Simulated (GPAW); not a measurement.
**How Si2W absorbs and reflects light**

Aim: the dielectric function of Si2W, and the optical constants that follow from it.

Method: DFT, PBE, plane-wave PAW (GPAW data sets), scalar-relativistic, RPA, optical limit, in GPAW 26.7.0.

Most raw output is cut from this account.

### 1. Starting point

It takes space group I4/mmm (No. 139, tetragonal). The conventional cell has a = 3.214 Å, b = 3.214 Å, c = 7.830 Å, α = 90.00°, β = 90.00°, γ = 90.00°. Nearest to W lie 10 Si at 2.62 Å. Si has 5 Si at 2.59 to 2.63 Å and 5 W at 2.62 Å nearest. Farther neighbours are not listed.

Structure file:

```cif
data_structure
_symmetry_space_group_name_H-M 'I4/mmm'
_symmetry_Int_Tables_number 139
_cell_length_a 3.2138
_cell_length_b 3.2138
_cell_length_c 7.8299
_cell_angle_alpha 90.000
_cell_angle_beta 90.000
_cell_angle_gamma 90.000
_cell_volume 80.87
loop_
_atom_site_label
_atom_site_type_symbol
_atom_site_symmetry_multiplicity
_atom_site_Wyckoff_symbol
_atom_site_fract_x
_atom_site_fract_y
_atom_site_fract_z
_atom_site_occupancy
W1 W 2 a 0.00000 0.00000 0.00000 1
Si1 Si 4 e 0.50000 0.50000 0.16530 1
```

### 2. Ground state

First the ground state: is it a metal or has it a gap?

This step: DFT, PBE, plane-wave PAW (GPAW data sets), scalar-relativistic, ground state (GPAW 26.7.0).

File gs.py:

```python
from ase import Atoms
from ase.dft.bandgap import bandgap
from gpaw import GPAW, PW, FermiDirac

atoms = Atoms(['W', 'Si', 'Si'],
              cell=[[-1.606900000000, 1.606900000000, 3.914950000000],
                    [1.606900000000, -1.606900000000, 3.914950000000],
                    [1.606900000000, 1.606900000000, -3.914950000000]],
              scaled_positions=[[0.000000000000, 0.000000000000, 0.000000000000],
                                [0.665300000000, 0.665300000000, 0.000000000000],
                                [0.334700000000, 0.334700000000, 0.000000000000]],
              pbc=[True, True, True])
atoms.calc = GPAW(mode=PW(400), xc='PBE', kpts={'size': (10, 10, 10), 'gamma': True},
                  occupations=FermiDirac(0.05), maxiter=150, txt='gs.txt')
print('energy (eV)', atoms.get_potential_energy())
print('Fermi level (eV)', atoms.calc.get_fermi_level())
print('valence electrons', atoms.calc.get_number_of_electrons())
print('gap (eV)', bandgap(atoms.calc, output=None)[0])
print('direct gap (eV)', bandgap(atoms.calc, direct=True, output=None)[0])
atoms.calc.write('gs.gpw')
```

The run is started by

```bash
$ OMP_NUM_THREADS=1 python gs.py
```

The job ended after 39 s (1 thread of Arm Neoverse V1, shared host; peak memory 0.17 GiB).

Numbers from this step:

* energy: -23.35 eV
* Fermi energy: 12.70 eV
* electrons: 22

There are states at the Fermi level within the smearing, so the occupations stay smeared and the carriers get a Drude term.

### 3. Bands for the response

The response needs many more empty bands than the density does.

This step: DFT, PBE, plane-wave PAW (GPAW data sets), scalar-relativistic, bands at fixed density (GPAW 26.7.0).

File nscf.py:

```python
from ase.dft.bandgap import bandgap
from gpaw import GPAW, FermiDirac

calc = GPAW('gs.gpw').fixed_density(kpts={'size': (24, 24, 24), 'gamma': True}, nbands=39, convergence={'bands': 33},
                                    occupations=FermiDirac(0.05), txt='nscf.txt')
print('gap (eV)', bandgap(calc, output=None)[0])
print('direct gap (eV)', bandgap(calc, direct=True, output=None)[0])
print('top band over the Fermi level (eV)', min(calc.get_eigenvalues(kpt=k)[32] for k in range(len(calc.get_ibz_k_points()))) - calc.get_fermi_level())
calc.write('full.gpw', mode='all')
```

The run is started by

```bash
$ OMP_NUM_THREADS=1 python nscf.py
```

Elapsed: 20 min, on 1 thread; peak memory 0.84 GiB.

### 4. Dielectric function, RPA

Local fields let the induced charge screen the field inside the cell, which as a rule lowers ε, most along directions where the density is uneven.

This step: DFT, PBE, plane-wave PAW (GPAW data sets), scalar-relativistic, RPA, optical limit (GPAW 26.7.0).

File df.py:

```python
from gpaw.response.df import DielectricFunction

df = DielectricFunction('full.gpw', frequencies={'type': 'nonlinear', 'domega0': 0.03, 'omega2': 8},
                        ecut=30,
                        eta=0.1,
                        nbands=33,
                        rate=0.05,
                        txt='df.txt')
for direction in ['x', 'z']:
    df.get_dielectric_function(xc='RPA', direction=direction, filename=f'df_{direction}.csv')
```

The run is started by

```bash
$ OMP_NUM_THREADS=1 python df.py
```

It took 3.1 min on 1 thread; peak memory 0.32 GiB.

Read-outs, printed or worked out from the files:

- main peak of the optical conductivity above 1 eV, first axis: 5.100 eV

Some rows of df_x.csv (energy; Re and Im without local fields; Re and Im with them):

```text
0.000000, 3124.408353, 0.000000, 3123.967260, 0.000000
0.460735, -14.509567, 10.028933, -14.933662, 9.988529
0.943989, 12.847934, 3.312947, 12.414372, 3.285520
1.451455, 18.956000, 5.189356, 18.401277, 5.157735
1.984998, 21.484592, 5.864523, 20.684095, 5.671339
2.546682, 22.226846, 15.147877, 21.611253, 14.094363
3.138794, 17.165076, 15.420866, 17.232334, 14.495236
3.763875, 19.418962, 20.608980, 19.876894, 19.775969
4.424758, 9.492565, 24.205618, 10.112564, 24.011150
5.124608, 1.416487, 27.803331, 1.959393, 27.948352
5.866977, -5.449741, 21.068791, -5.367170, 21.325246
6.655862, -9.700455, 16.452224, -9.712681, 16.537291
7.495775, -9.684708, 7.620360, -9.687748, 7.701428
8.391833, -7.324571, 5.026513, -7.383100, 5.067197
9.349861, -5.195097, 3.596383, -5.244028, 3.565442
10.376517, -4.518259, 2.133582, -4.525662, 2.119810
11.479449, -3.345177, 1.397936, -3.356784, 1.386580
12.667487, -2.388232, 1.059821, -2.404907, 1.046563
13.950874, -1.894528, 0.725679, -1.903080, 0.720103
```

Table of Im ε by photon energy; read off at these points:

| photon energy (eV) | E ∥ x | E ∥ z |
| --- | --- | --- |
| 0.50 | 8.13 | 6.81 |
| 1.00 | 3.52 | 2.50 |
| 1.50 | 5.56 | 7.68 |
| 2.00 | 5.72 | 13.1 |
| 2.50 | 13.7 | 33.3 |
| 2.74 | 15.5 | 36.2 |
| 3.00 | 15.2 | 32.5 |
| 3.50 | 15.7 | 21.6 |
| 4.00 | 25.0 | 19.0 |
| 4.50 | 24.3 | 20.0 |
| 5.00 | 27.6 | 20.4 |
| 5.08 | 28.2 | 19.6 |
| 5.50 | 24.0 | 16.9 |
| 6.00 | 20.4 | 16.7 |
| 6.50 | 17.3 | 16.6 |
| 7.00 | 13.0 | 16.5 |
| 7.50 | 7.68 | 10.2 |
| 8.00 | 6.27 | 7.04 |
| 8.50 | 4.67 | 5.06 |
| 9.00 | 3.79 | 3.83 |
| 9.50 | 3.54 | 2.86 |
| 10.00 | 2.76 | 2.26 |
| 10.50 | 2.02 | 1.58 |
| 11.00 | 1.76 | 1.42 |
| 11.50 | 1.37 | 1.01 |
| 12.00 | 1.29 | 0.901 |
| 12.50 | 1.04 | 0.745 |
| 13.00 | 0.988 | 0.700 |
| 13.50 | 0.861 | 0.572 |
| 14.00 | 0.712 | 0.443 |
| 14.50 | 0.578 | 0.360 |

Re ε against photon energy:

| photon energy (eV) | E ∥ x | E ∥ z |
| --- | --- | --- |
| 0.5 | -9.89 | -6.26 |
| 1.0 | 13.6 | 20.0 |
| 1.5 | 18.4 | 28.3 |
| 2.0 | 20.9 | 33.2 |
| 2.5 | 22.1 | 27.8 |
| 3.0 | 17.1 | 9.57 |
| 3.5 | 19.4 | 1.25 |
| 4.0 | 15.9 | 4.24 |
| 4.5 | 9.89 | 5.36 |
| 5.0 | 5.45 | -0.822 |
| 5.5 | -2.34 | -1.29 |
| 6.0 | -5.58 | -2.86 |
| 6.5 | -8.49 | -3.87 |
| 7.0 | -11.2 | -8.26 |
| 7.5 | -9.66 | -11.0 |
| 8.0 | -7.87 | -9.15 |
| 8.5 | -7.20 | -8.20 |
| 9.0 | -5.79 | -6.99 |
| 9.5 | -5.18 | -6.13 |
| 10.0 | -5.12 | -5.54 |
| 10.5 | -4.33 | -4.62 |
| 11.0 | -3.76 | -4.07 |
| 11.5 | -3.33 | -3.51 |
| 12.0 | -2.89 | -3.02 |
| 12.5 | -2.53 | -2.61 |
| 13.0 | -2.30 | -2.32 |
| 13.5 | -2.12 | -2.10 |
| 14.0 | -1.89 | -1.84 |
| 14.5 | -1.70 | -1.60 |

The loss function −Im 1/ε at q → 0 has structure finer than the step of the table below, so its rows give means over 0.5 eV, whole bins alone (the curve runs from 0.305 to 15.0 eV). Peaks (eV: height): E ∥ x 0.62: 0.185, 14.59: 0.180; E ∥ z 0.56: 0.194.

Loss function −Im 1/ε at q → 0 against energy loss; means over each step:

```
energy loss (eV)   E ∥ x    E ∥ z
             1.0  0.0244  0.00752
             1.5  0.0147  0.00852
             2.0  0.0128   0.0105
             2.5  0.0198   0.0178
             3.0  0.0279   0.0282
             3.5  0.0258   0.0443
             4.0  0.0287   0.0502
             4.5  0.0353   0.0477
             5.0  0.0356   0.0483
             5.5  0.0409   0.0564
             6.0  0.0448   0.0575
             6.5  0.0456   0.0563
             7.0  0.0439   0.0484
             7.5  0.0502   0.0457
             8.0  0.0604   0.0522
             8.5  0.0647   0.0549
             9.0  0.0784   0.0598
             9.5  0.0888   0.0626
            10.0  0.0825   0.0632
            10.5  0.0884   0.0669
            11.0   0.100   0.0760
            11.5   0.108   0.0771
            12.0   0.127   0.0900
            12.5   0.140    0.102
            13.0   0.160    0.117
            13.5   0.165    0.121
            14.0   0.172    0.123
            14.5   0.178    0.133
```

Im ε, E ∥ x against photon energy; read off at these points:

| photon energy (eV) | without local fields | with local fields |
| --- | --- | --- |
| 0.50 | 8.17 | 8.13 |
| 1.00 | 3.54 | 3.52 |
| 1.50 | 5.60 | 5.56 |
| 2.00 | 5.92 | 5.72 |
| 2.50 | 14.7 | 13.7 |
| 3.00 | 16.2 | 15.2 |
| 3.50 | 16.6 | 15.7 |
| 4.00 | 25.6 | 25.0 |
| 4.50 | 24.4 | 24.3 |
| 5.00 | 27.6 | 27.6 |
| 5.08 | 28.1 | 28.2 |
| 5.50 | 23.7 | 24.0 |
| 6.00 | 20.2 | 20.4 |
| 6.50 | 17.2 | 17.3 |
| 7.00 | 12.9 | 13.0 |
| 7.50 | 7.60 | 7.68 |
| 8.00 | 6.20 | 6.27 |
| 8.50 | 4.63 | 4.67 |
| 9.00 | 3.79 | 3.79 |
| 9.50 | 3.58 | 3.54 |
| 10.00 | 2.78 | 2.76 |
| 10.50 | 2.03 | 2.02 |
| 11.00 | 1.78 | 1.76 |
| 11.50 | 1.38 | 1.37 |
| 12.00 | 1.30 | 1.29 |
| 12.50 | 1.05 | 1.04 |
| 13.00 | 1.01 | 0.988 |
| 13.50 | 0.870 | 0.861 |
| 14.00 | 0.716 | 0.712 |
| 14.50 | 0.586 | 0.578 |

The refractive index n and extinction k by photon energy:

```
photon energy (eV)  n, E ∥ x  k, E ∥ x  n, E ∥ z  k, E ∥ z
                 1      3.71     0.473      4.49     0.278
                 2      4.61     0.621      5.87      1.12
                 3      4.47      1.70      4.66      3.49
                 4      4.77      2.62      3.44      2.76
                 5      4.10      3.37      3.13      3.26
                 6      2.79      3.65      2.66      3.15
                 7      1.73      3.76      2.26      3.66
                 8      1.05      2.99      1.09      3.22
                 9     0.751      2.52     0.700      2.74
                10     0.589      2.34     0.471      2.40
                11     0.442      1.99     0.346      2.05
                12     0.371      1.74     0.256      1.76
                13     0.319      1.55     0.227      1.54
                14     0.254      1.40     0.162      1.37
```

Optical constants at common wavelengths, from n + ik = √ε:

```csv
wavelength (nm),n x,k x,R (%) x,1/α x,n z,k z,R (%) z,1/α z
1550,2.95,0.664,26.5,186 nm,3.76,0.334,34.0,370 nm
1064,3.96,0.495,36.3,171 nm,4.86,0.311,43.6,272 nm
800,4.34,0.673,40.1,95 nm,5.39,0.771,47.9,83 nm
450,4.71,1.645,46.7,22 nm,5.30,3.396,58.6,11 nm
405,4.44,1.658,45.1,19 nm,4.56,3.521,57.9,9.2 nm
248,4.10,3.369,56.1,5.9 nm,3.13,3.260,54.8,6.1 nm
193,2.37,3.734,62.5,4.1 nm,2.55,3.211,55.5,4.8 nm
```

A polished face would reflect 50 % of daylight and look light grey (CIE x = 0.303, y = 0.326 under D65).

### 5. Outcome

```
main peak of the optical conductivity above 1 eV, first axis : 5.10 eV
```

At this level (PBE, RPA) Si2W is a metal; it reflects 46 % at 550 nm for E ∥ x. A polished face would reflect 50 % of daylight and look light grey (CIE x = 0.303, y = 0.326 under D65). The carriers' damping of 0.05 eV is typed, not computed; it shapes the response at the lowest energies. Spin-orbit coupling is left out although heavy atoms are present. The sum runs over mesh points, so small or evenly spaced maxima can still be ripples of the mesh. In this version of GPAW the matrix elements of the optical limit are incomplete, which can lower ε − 1 by up to a tenth where first-row anions or d states rule, and shift it by more in d metals. GPAW's carrier term has the form −ωp²/(ω + i·rate)², which damps like twice the rate and fails at low energy, so the curves leave the lowest energies out.

[Machine, clock and banner lines and Python warnings are left out of the logs.]

[Logs are printed without paths, hosts, clocks, repeated set-up lines and the standing remarks that a program may print on its own settings, such as how far it seeks lower states.]

[Hosts, paths, dates, database ids (printed as entryN), source tags and the programs' standing remarks are cut or masked in the printed files.]
